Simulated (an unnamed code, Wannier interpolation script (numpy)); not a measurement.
**Strain and the Hall conductivities of MgTl**

Aim: follow the Hall conductivities of MgTl as the cell is strained.

Program: the unnamed code. Level of theory: PBE, plane waves, spinors with spin–orbit coupling; Wannier interpolation. Results are calculated unless marked as measured.

The database entry behind the starting cell differs from later determinations by our own check (0.1 to 0.3 % short, probably kX units), so it need not match the best structure at ambient conditions.

## Step 1: Starting point

The structure is cubic, space group Pm-3m (No. 221). Conventional cell: a = 3.628 Å, b = 3.628 Å, c = 3.628 Å, α = 90.00°, β = 90.00°, γ = 90.00°. Mg has 8 Tl at 3.14 Å nearest. Nearest to Tl lie 8 Mg at 3.14 Å. Farther neighbours are not listed.

The cell is taken from the Crystallography Open Database. 

## Step 2: Self-consistent run, the unnamed code

A spin Hall current needs spin–orbit coupling here, so the states are spinors from the start. The run fixes the density and the energy scale for the windows of the Wannier step. A path through the zone is solved too, as a test for the model.

Contents of input.yaml:

```yaml
crystal:
  lattice:
    - [3.628, 0.0, 0.0]
    - [0.0, 3.628, 0.0]
    - [0.0, 0.0, 3.628]
  atoms:
    - { symbol: Mg, position: [0.0, 0.0, 0.0] }
    - { symbol: Tl, position: [0.5, 0.5, 0.5] }
kpoints:
  mp_grid: { grid: [6, 6, 6] }
  band_path:
    path:
      - [0.0, 0.0, 0.0]
      - [0.0, 0.5, 0.0]
      - [0.5, 0.5, 0.0]
      - [0.0, 0.0, 0.0]
      - [0.5, 0.5, 0.5]
      - [0.0, 0.5, 0.0]
    npoints: 15
scf:
  occupations: { method: fermi_dirac, width: 0.05 }
  n_extra_bands: 13
  max_iter: 120
hamiltonian:
  xc: pbe
magnetization:
  noncollinear: true
  spin_orbit: true
output:
  write_bands: true
  eigenvalues: true
checkpoint:
  write: ck
```

Command:

```sh
> dft run input.yaml --threads 2 --pin off --max-ram 5120MiB --backend cpu --events-out ev --progress --plain --runs-dir out
```

Numbers of over 12 decimals in the logs are rounded to 6 here.

What it wrote:

```text
scf.n_extra_bands = 13 over 23 filled bands (N_el = 23.0): the run solves 36 bands
Engine: dft, aarch64-unknown-linux-gnu
Pseudopotentials: kind: paw_fr
Pseudopotential: Mg, paw_fr, valence charge 10, recommended cutoff 420 eV (normal), Mg.paw#standard-fr
Pseudopotential: Tl, paw_fr, valence charge 13, recommended cutoff 420 eV (normal), Tl.paw#standard-fr
Functional definition: PBE
[...]
k-point 0: bands = [... 19 lower, -0.1976, 10.9356, 10.9356, 12.1536, 12.1536, 12.1536, 12.1536, 12.8744, ... 9 higher]
  k-point 1: bands = [... 19 lower, 0.1314, 8.9505, 8.9505, 11.7124, 11.7124, 12.5302, 12.5302, 13.7433, ... 9 higher]
  k-point 2: bands = [... 19 lower, 1.1058, 6.0675, 6.0675, 12.5771, 12.5771, 13.5658, 13.5658, 14.5546, ... 9 higher]
  k-point 19: bands = [... 19 lower, 5.8395, 8.1970, 8.1970, 9.4969, 9.4969, 9.4969, 9.4969, 11.4160, ... 9 higher]
[key lines of the parts left out:]
SCF converged after 6 iterations
Magnetization: |M| = 0.0000 μB,  M = (+0.0000, +0.0000, +0.0000) μB
Free energy (F): -13403.951122 eV
Fermi energy:    9.322432 eV
```

Run time: 11 s. Hardware: 2 threads of Arm Neoverse V1, shared host; peak memory 0.39 GiB; 21 s of CPU time.

Read from the output:

```yaml
fermi_energy: 9.322 eV
```

The run, held to time reversal, converged; its Fermi energy lies at 9.32 eV on this program's zero.

## Step 3: Wannier functions

The dense sums are done on a tight-binding model made from this coarse mesh. The frozen window covers the Fermi energy, where the model has to be best; the outer window reaches high to give the trial orbitals states to project on.

Trial orbitals: Mg 3s, Mg 3p, Tl 6s and Tl 6p (16 spinor functions). The windows are counted from the Fermi energy of the run before: outer to 30.0 eV above it, frozen to 1.9 eV.

input.yaml, the sections that differ from step 2:

```yaml
kpoints:
  mp_grid: { grid: [6, 6, 6] }
checkpoint:
  read: ck
output:
  wannier:
    kmesh: [4, 4, 4]
    projections:
      - { species: Mg, l: s, shell: 3 }
      - { species: Mg, l: p, shell: 3 }
      - { species: Tl, l: s, shell: 6 }
      - { species: Tl, l: p, shell: 6 }
    seedname: w
    disentanglement:
      window: [-0.35, 39.33]
      frozen_window: [-0.35, 11.22]
      conv_tol: 1.0e-07
      mix: 0.5
    minimise: true
    conv_tol: 1.0e-05
    max_iter: 1500
    write_tb: true
# crystal, scf, hamiltonian, magnetization: as in step 2
```

What it wrote:

```text
Mg: the file doesn't list 3p, so it is added from the neutral free atom; the dataset's partial waves leave at most 1.8e-2 of an orbital's norm unspanned inside its sphere
[...]
Crystal: 2 atoms, lattice volume = 47.753 Å³
Basis set: ecut = 420 eV, 925 PW (Γ)
Bands: 36, of which v1, the nominal top of the filled ones, is band 23 counted from 1 (22 counted from 0)
[...]
Wannier search: line search 1 of at most 1500: gauge-dependent spread (as the search counts it) 13.1355951 Å², largest recent change 6.2e0 Å² and fall left 6.0e-2 Å² against conv_tol 1.0e-5 Å², 0 stops escaped
WARN: <dir> by an estimate from the overlaps, the levels of the selected subspace lie 0.116 eV from the frozen bands on average, midway between mesh points. Up to 0.02 eV counts as a good interpolation. More projections, another frozen window or a finer output.wannier.kmesh can bring them closer
[key lines of the parts left out:]
SCF converged after 2 iterations
Magnetization: |M| = 0.0000 μB,  M = (+0.0000, +0.0000, +0.0000) μB
Free energy (F): -13403.951122 eV
Fermi energy:    9.322435 eV
```

Elapsed: 30 s, on 2 threads; peak memory 0.62 GiB; 58 s of CPU time.

Read from the output:

```yaml
gauge_invariant_spread: 22.36 Å²
total_spread: 29.38 Å²
line_searches_of_the_spread: 35
subspace_iterations: 68
mean_miss_of_frozen_states_between_mesh_points: 0.1156 eV
```

The run warns that some states missed the solver's threshold; the test on the path below shows whether that reached the model.

## Step 4: Berry-phase sums

Now the model is summed over the zone. Several meshes show the convergence; the finer ones use the symmetry of the state to skip equivalent points.

A script picks the subspace from the projections, lowers the spread by a short descent, and takes spin and orbital operators from the orthonormalised projections. Pairs of states closer than 0.02 eV are damped in the spin and orbital sums (the key broadening serves the optics alone). Meshes are rounded to multiples of the Wannier mesh, and the results are averaged over the point group, which imposes its zeros and equalities. The tops of the windows are set anew from the energies on the Wannier mesh. 

Contents of berry.in:

```
seed = w
model = projections
fermi_energy = 9.32243
temperature = 300
threads = 2
electrons = 5
meshes = 28 28 28  56 56 56  88 88 88
reduce_mesh = true
outer_window = -0.35 37.93
frozen_window = -0.35 11.47
subspace_iterations = 15
spread_steps = 150
start = atomic
broadening = 0.2
bands_file = bands.tsv
path = 0 0 0  0 0.5 0  0.5 0.5 0  0 0 0  0.5 0.5 0.5  0 0.5 0
check_window = 1.5
```

Command:

```sh
> python berry.py berry.in
```

What it wrote:

```text
Wannier interpolation of Berry-phase quantities

 bands 82, functions 16, k-points 64 (4 4 4), neighbours 6
 states in the outer window: 46 to 62; frozen: 4 to 12
 subspace: Omega_I = 21.6561 A^2 after 15 iterations; least singular value of the projections 1.92e-01; spread descent 15 steps; share on the trial orbitals 0.9744
 total spread 34.2552 A^2
   n      centre (A)                     spread (A^2)
   1    0.0000    0.0000    0.0000     2.1959
   2    0.0000    0.0000    0.0000     2.1959
   3    0.0000    0.0000    0.0000     2.0749
   4    0.0000    0.0000    0.0000     2.0749
   5    0.0000    0.0000    0.0000     2.0749
   6    0.0000    0.0000    0.0000     2.0749
[...]
sums are averaged over 96 operations of the point group (48 with time reversal)
 Fermi level of the model for 5 electrons at 300 K: 9.3669 eV (+44 meV from the typed one)

 bands on the path within 1.5 eV of the Fermi level: miss against the run's own, r.m.s. 168.3 meV, largest 540 meV (354 levels)
 model ready after 4 s

 anomalous Hall conductivity at the Fermi level (S/cm)
   mesh            T = 0: yz          zx          xy    |  T: yz          zx          xy       seconds   points summed
   28   28   28          0.0         0.0         0.0  |         0.0         0.0         0.0       5.3     21952
   56   56   56          0.0         0.0         0.0  |         0.0         0.0         0.0       2.0      7680
   88   88   88          0.0         0.0         0.0  |         0.0         0.0         0.0       5.6     23296
 mesh 28 28 28: spin Hall z:xy x:yz y:zx      12.4      12.4      12.4; orbital    1174.0    1174.0    1174.0; Nernst   0.000   0.000   0.000
 mesh 56 56 56: spin Hall z:xy x:yz y:zx      16.5      16.5      16.5; orbital    1234.1    1234.1    1234.1; Nernst   0.000   0.000   0.000
 mesh 88 88 88: spin Hall z:xy x:yz y:zx      12.6      12.6      12.6; orbital    1202.9    1202.9    1202.9; Nernst   0.000   0.000   0.000
 largest part removed by the averaging on the shifted mesh 28 28 28 (noise of model and mesh): ahc 0, shc 7, ohc 15

 at the Fermi level, T = 300 K: states below 4.998, density of states 0.608 /eV a cell
[...]
plasma energies xx yy zz (eV):    8.833    8.833    8.833
[...]
spin Hall conductivity ((hbar/e) S/cm); rows current, columns field
   x         0.0        0.0        0.0
             0.0        0.0       12.6
             0.0      -12.6        0.0
   y         0.0        0.0      -12.6
             0.0        0.0        0.0
            12.6        0.0        0.0
   z         0.0       12.6        0.0
           -12.6        0.0        0.0
             0.0        0.0        0.0
 orbital (atom-centred) Hall conductivity ((hbar/e) S/cm); rows current, columns field
   x         0.0        0.0        0.0
             0.0        0.0     1202.9
             0.0    -1202.9        0.0
   y         0.0        0.0    -1202.9
             0.0        0.0        0.0
          1202.9        0.0        0.0
   z         0.0     1202.9        0.0
         -1202.9        0.0        0.0
             0.0        0.0        0.0
[...]
done after 17 s
```

The job ended after 17 s (2 threads; peak memory 0.25 GiB; 31 s of CPU time).

The model misses the run's bands near the Fermi energy by more than 50 meV r.m.s. or 400 meV, so its sums are not taken as properties.

Numbers from this step:

* least singular value of the projections: 0.1917
* miss along the path near the Fermi energy, r.m.s.: 0.1683 eV
* miss along the path near the Fermi energy, largest: 0.5402 eV

## Step 5: Self-consistent run, the unnamed code

The cell is changed (axial strain -0.040, counted from the unstrained cell), and the chain is run anew.

The cell differs from the one that the last finished run ended in (a 3.628 → 3.703 Å, b 3.628 → 3.703 Å, c 3.628 → 3.483 Å).

input.yaml, the sections that differ from step 3:

```yaml
crystal:
  lattice:
    - [3.70281199, 0.0, 0.0]
    - [0.0, 3.70281199, 0.0]
    - [0.0, 0.0, 3.48288]
  atoms:
    - { symbol: Mg, position: [0.0, 0.0, 0.0] }
    - { symbol: Tl, position: [0.5, 0.5, 0.5] }
kpoints:
  mp_grid: { grid: [6, 6, 6] }
  band_path:
    path:
      - [0.0, 0.0, 0.0]
      - [0.0, 0.5, 0.0]
      - [0.5, 0.5, 0.0]
      - [0.0, 0.0, 0.0]
      - [0.0, 0.0, 0.5]
      - [0.0, 0.5, 0.5]
    npoints: 15
output:
  write_bands: true
  eigenvalues: true
checkpoint:
  write: ck
# scf, hamiltonian, magnetization: as in step 3
```

Command:

```sh
> dft run input.yaml --threads 2 --pin off --max-ram 5120MiB --backend cpu --events-out ev --progress --plain --runs-dir out
```

What it wrote:

```text
[...]
Crystal: 2 atoms, lattice volume = 47.753 Å³
Basis set: ecut = 420 eV, 955 PW (Γ)
Bands: 36, of which v1, the nominal top of the filled ones, is band 23 counted from 1 (22 counted from 0)
Symmetry: 16 space group operations + 16 with time reversal
[...]
k-points: 40 of 216
Projection manifold: j_resolved (fully-relativistic pseudo-atomic orbitals)
[...]
k-point 0: bands = [... 19 lower, -0.2011, 10.7350, 10.7350, 11.7010, 11.7010, 12.6072, 12.6072, 12.8708, ... 9 higher]
  k-point 1: bands = [... 19 lower, 0.1572, 9.6056, 9.6056, 11.3614, 11.3614, 12.1158, 12.1158, 13.1640, ... 9 higher]
  k-point 2: bands = [... 19 lower, 1.2487, 6.4956, 6.4956, 12.2956, 12.2956, 13.2511, 13.2511, 14.0018, ... 9 higher]
  k-point 39: bands = [... 19 lower, 5.8696, 8.1913, 8.1913, 9.4441, 9.4441, 9.5872, 9.5872, 11.2581, ... 9 higher]
[key lines of the parts left out:]
SCF converged after 7 iterations
Magnetization: |M| = 0.0000 μB,  M = (+0.0000, +0.0000, +0.0000) μB
Free energy (F): -13403.953102 eV
Fermi energy:    9.343662 eV
```

Wall time 12 s (2 threads); peak memory 0.42 GiB.

Read from the output:

```
Fermi energy : 9.344 eV
```

The run, held to time reversal, converged; its Fermi energy lies at 9.34 eV on this program's zero.

## Step 6: Wannier functions

The Wannier step is made anew for this run.

Trial orbitals: Mg 3s, Mg 3p, Tl 6s and Tl 6p (16 spinor functions). The windows are counted from the Fermi energy of the run before: outer to 30.0 eV above it, frozen to 2.0 eV.

input.yaml, the sections that differ from step 5:

```yaml
kpoints:
  mp_grid: { grid: [6, 6, 6] }
checkpoint:
  read: ck
output:
  wannier:
    kmesh: [4, 4, 4]
    projections:
      - { species: Mg, l: s, shell: 3 }
      - { species: Mg, l: p, shell: 3 }
      - { species: Tl, l: s, shell: 6 }
      - { species: Tl, l: p, shell: 6 }
    seedname: w
    disentanglement: { window: [-0.35, 39.35], frozen_window: [-0.35, 11.3] }
# crystal, scf, hamiltonian, magnetization: as in step 5
```

What it wrote:

```text
[...]
Crystal: 2 atoms, lattice volume = 47.753 Å³
Basis set: ecut = 420 eV, 955 PW (Γ)
Bands: 36, of which v1, the nominal top of the filled ones, is band 23 counted from 1 (22 counted from 0)
Symmetry: 16 space group operations + 16 with time reversal
[...]
k-points: 40 of 216
Projection manifold: j_resolved (fully-relativistic pseudo-atomic orbitals)
[...]
k-point 0: bands = [... 19 lower, -0.2011, 10.7350, 10.7350, 11.7010, 11.7010, 12.6072, 12.6072, 12.8708, ... 9 higher]
  k-point 1: bands = [... 19 lower, 0.1572, 9.6056, 9.6056, 11.3614, 11.3614, 12.1158, 12.1158, 13.1640, ... 9 higher]
  k-point 2: bands = [... 19 lower, 1.2487, 6.4956, 6.4956, 12.2956, 12.2956, 13.2511, 13.2511, 14.0018, ... 9 higher]
  k-point 39: bands = [... 19 lower, 5.8696, 8.1913, 8.1913, 9.4441, 9.4441, 9.5872, 9.5872, 11.2581, ... 9 higher]
[key lines of the parts left out:]
SCF converged after 2 iterations
Magnetization: |M| = 0.0000 μB,  M = (+0.0000, +0.0000, +0.0000) μB
Free energy (F): -13403.953102 eV
Fermi energy:    9.343668 eV
```

Elapsed: 43 s, on 2 threads; peak memory 0.62 GiB.

The run warns that some states missed the solver's threshold; the test on the path below shows whether that reached the model.

The run wrote the overlaps, projections and energies for the next step.

## Step 7: Berry-phase sums

The script again builds its own model from the overlaps and sums it.

Contents of berry.in:

```
seed = w
model = projections
fermi_energy = 9.34366
temperature = 300
threads = 2
electrons = 5
meshes = 28 28 28  56 56 56  88 88 88
reduce_mesh = true
outer_window = -0.35 36.69
frozen_window = -0.35 11.55
subspace_iterations = 15
spread_steps = 150
start = atomic
broadening = 0.05
bands_file = bands.tsv
path = 0 0 0  0 0.5 0  0.5 0.5 0  0 0 0  0 0 0.5  0 0.5 0.5
check_window = 1.5
```

Command:

```sh
> python berry.py berry.in
```

What it wrote:

```text
Wannier interpolation of Berry-phase quantities

 bands 80, functions 16, k-points 64 (4 4 4), neighbours 6
 states in the outer window: 44 to 60; frozen: 4 to 12
 subspace: Omega_I = 22.2135 A^2 after 15 iterations; least singular value of the projections 1.81e-01; spread descent 15 steps; share on the trial orbitals 0.9771
 total spread 34.9681 A^2
   n      centre (A)                     spread (A^2)
   1    0.0000    0.0000    0.0000     2.2541
   2    0.0000    0.0000    0.0000     2.2541
   3    0.0000    0.0000    0.0000     2.1135
   4    0.0000    0.0000    0.0000     2.1135
   5    0.0000    0.0000    0.0000     2.1805
   6    0.0000    0.0000    0.0000     2.1805
[...]
sums are averaged over 32 operations of the point group (16 with time reversal)
 Fermi level of the model for 5 electrons at 300 K: 9.3536 eV (+10 meV from the typed one)

 bands on the path within 1.5 eV of the Fermi level: miss against the run's own, r.m.s. 160.7 meV, largest 500 meV (216 levels)
 model ready after 5 s

 anomalous Hall conductivity at the Fermi level (S/cm)
   mesh            T = 0: yz          zx          xy    |  T: yz          zx          xy       seconds   points summed
   28   28   28          0.0         0.0         0.0  |         0.0         0.0         0.0       5.2     21952
   56   56   56          0.0         0.0         0.0  |         0.0         0.0         0.0       4.5     18432
   88   88   88          0.0         0.0         0.0  |         0.0         0.0         0.0      14.3     59904
 mesh 28 28 28: spin Hall z:xy x:yz y:zx      76.8     -32.1      -8.3; orbital    1185.8     829.5    1334.5; Nernst   0.000   0.000   0.000
 mesh 56 56 56: spin Hall z:xy x:yz y:zx      74.0     -27.4       0.5; orbital    1203.4     838.9    1387.8; Nernst   0.000   0.000   0.000
 mesh 88 88 88: spin Hall z:xy x:yz y:zx      71.5     -28.0      -0.2; orbital    1203.6     846.0    1397.0; Nernst   0.000   0.000   0.000
 largest part removed by the averaging on the shifted mesh 28 28 28 (noise of model and mesh): ahc 0, shc 6, ohc 17

 at the Fermi level, T = 300 K: states below 4.999, density of states 0.635 /eV a cell
[...]
plasma energies xx yy zz (eV):    9.113    9.113    8.724
[...]
spin Hall conductivity ((hbar/e) S/cm); rows current, columns field
   x         0.0        0.0        0.0
             0.0        0.0      -28.0
             0.0        0.2        0.0
   y         0.0        0.0       28.0
             0.0        0.0        0.0
            -0.2        0.0        0.0
   z         0.0       71.5        0.0
           -71.5        0.0        0.0
             0.0        0.0        0.0
 orbital (atom-centred) Hall conductivity ((hbar/e) S/cm); rows current, columns field
   x         0.0        0.0        0.0
             0.0        0.0      846.0
             0.0    -1397.0        0.0
   y         0.0        0.0     -846.0
             0.0        0.0        0.0
          1397.0        0.0        0.0
   z         0.0     1203.6        0.0
         -1203.6        0.0        0.0
             0.0        0.0        0.0
[...]
done after 29 s
```

It took 30 s on 2 threads; peak memory 0.24 GiB.

The model misses the run's bands near the Fermi energy by more than 50 meV r.m.s. or 400 meV, so its sums are not taken as properties.

This step gave:

```
least singular value of the projections            : 0.1813
miss along the path near the Fermi energy, r.m.s.  : 0.1607 eV
miss along the path near the Fermi energy, largest : 0.5001 eV
```

## Step 8: The state with spin–orbit coupling, the unnamed code

The cell is changed (volume strain -0.060, counted from the unstrained cell), and the chain is run anew.

The cell differs from the one that the last finished run ended in (a 3.703 → 3.554 Å, b 3.703 → 3.554 Å, c 3.483 → 3.554 Å).

input.yaml, the sections that differ from step 6:

```yaml
crystal:
  lattice:
    - [3.5539384, 0.0, 0.0]
    - [0.0, 3.5539384, 0.0]
    - [0.0, 0.0, 3.5539384]
  atoms:
    - { symbol: Mg, position: [0.0, 0.0, 0.0] }
    - { symbol: Tl, position: [0.5, 0.5, 0.5] }
kpoints:
  mp_grid: { grid: [6, 6, 6] }
  band_path:
    path:
      - [0.0, 0.0, 0.0]
      - [0.0, 0.5, 0.0]
      - [0.5, 0.5, 0.0]
      - [0.0, 0.0, 0.0]
      - [0.5, 0.5, 0.5]
      - [0.0, 0.5, 0.0]
    npoints: 15
output:
  write_bands: true
  eigenvalues: true
checkpoint:
  write: ck
# scf, hamiltonian, magnetization: as in step 6
```

Command:

```sh
> dft run input.yaml --threads 2 --pin off --max-ram 5120MiB --backend cpu --events-out ev --progress --plain --runs-dir out
```

What it wrote:

```text
[...]
Crystal: 2 atoms, lattice volume = 44.888 Å³
Basis set: ecut = 420 eV, 895 PW (Γ)
Bands: 36, of which v1, the nominal top of the filled ones, is band 23 counted from 1 (22 counted from 0)
Symmetry: 48 space group operations + 48 with time reversal
[...]
k-points: 20 of 216
Projection manifold: j_resolved (fully-relativistic pseudo-atomic orbitals)
[...]
k-point 0: bands = [... 19 lower, 0.2133, 11.7913, 11.7913, 13.0517, 13.0517, 13.0517, 13.0517, 14.2330, ... 9 higher]
  k-point 1: bands = [... 19 lower, 0.5636, 9.7783, 9.7783, 12.6127, 12.6127, 13.4491, 13.4491, 14.9739, ... 9 higher]
  k-point 2: bands = [... 19 lower, 1.6143, 6.7458, 6.7458, 13.5206, 13.5206, 14.5328, 14.5328, 15.7868, ... 9 higher]
  k-point 19: bands = [... 19 lower, 6.8213, 8.8588, 8.8588, 10.2124, 10.2124, 10.2124, 10.2124, 12.3162, ... 9 higher]
[key lines of the parts left out:]
SCF converged after 6 iterations
Magnetization: |M| = 0.0000 μB,  M = (+0.0000, +0.0000, +0.0000) μB
Free energy (F): -13403.898806 eV
Fermi energy:    10.169422 eV
```

Run time: 9 s. Hardware: 2 threads; peak memory 0.38 GiB; 18 s of CPU time.

Read from the output:

* Fermi energy: 10.17 eV

The run, held to time reversal, converged; its Fermi energy lies at 10.17 eV on this program's zero.

(Continued in part 2 of 2.)

[Logs and program files are shortened in this print: banners, set-up blocks, solver, clock and traceback lines can be left out without a mark of their own.]

[Logs are printed without paths, hosts, clocks, repeated set-up lines and the standing remarks that a program may print on its own settings, such as how far it seeks lower states.]

[Hosts, paths, dates, database ids (printed as entryN), source tags and the programs' standing remarks are cut or masked in the printed files.]

[Where a cell is said to come from a database of computed structures, the database is the Materials Project.]

[Lattice constants of own cells that a recipe calls measured were typed without a cited source.]
